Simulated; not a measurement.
## BN (P6_3/mmc): phonons and vibrational spectra

Symmetry: P6_3/mmc, No. 194, hexagonal system. Conventional cell: a = 2.488 Å, b = 2.488 Å, c = 6.492 Å, α = 90.00°, β = 90.00°, γ = 120.00°. B has 3 N at 1.44 Å nearest. N has 3 B at 1.44 Å nearest. Farther neighbours and most contacts between anions are not listed.

```yaml
method: DFT LDA, scalar-relativistic, plane waves, PAW; PAW set soft_1
program: unnamed code
settings_of_one_run: cutoff 420 eV, 12×12×4 k-mesh, 6×6×2 q-mesh, fixed occupations, PAW set soft 1
cost: 4 runs, 3.5 min in all on 4 threads of Arm Neoverse V2, shared host (the runs of this entry)
notes: The database entry behind the starting cell differs from later determinations by our own check (about 0.3 % short, minor phase). The program’s warnings: phonon interpolation lacks quadrupole term. The program warns that the interpolation holds no quadrupole term, so branches close to Γ can be off in this crystal. The PAW files were made for PBE and serve the other functionals too. With the macroscopic field of the longitudinal modes the top of the zone-centre spectrum lies at 1617 cm⁻¹, against 1386 cm⁻¹ without it. These are harmonic frequencies at zero temperature: anharmonic shifts, linewidths and thermal expansion are left out.
space_group_after_relaxation_within_0p01_a: P6_3/mmc
volume_per_atom: 8.70 Å³
gap_on_the_k_mesh: 4.06 eV
highest_optical_mode_at_the_zone_centre_no_lo_to_term: 1386 cm⁻¹
top_of_the_zone_centre_spectrum_with_the_field: 1617 cm⁻¹
lowest_optical_zone_centre_mode: 50.0 cm⁻¹
mean_high_frequency_dielectric_constant: 4.21
mean_static_dielectric_constant: 5.57
largest_born_charge_third_of_the_trace: 2.07 e
lowest_mode_on_the_q_mesh_acoustic_modes_at_gamma_apart: 35.2 cm⁻¹
highest_frequency_on_the_path_or_at_a_solved_wavevector: 1617 cm⁻¹
zero_point_energy_per_atom: 156 meV
heat_capacity_at_300_k: 9.88 J/(mol atoms K)
vibrational_entropy_at_300_k: 7.48 J/(mol atoms K)
debye_temperature_second_moment: 1756 K
imaginary_modes_on_the_6x6x2_q_mesh: none
```

The structure is a minimum as far as tested: no mode is imaginary at the 14 irreducible wavevectors of the 6×6×2 mesh, and the softest away from the acoustic zeros lies at 35 cm⁻¹. Without the field, the optical modes at Γ span 50 to 1386 cm⁻¹.

[Logs are printed without paths, hosts, clocks, repeated set-up lines and the standing remarks that a program may print on its own settings, such as how far it seeks lower states.]

[Hosts, paths, dates, database ids (printed as entryN), source tags and the programs' standing remarks are cut or masked in the printed files.]
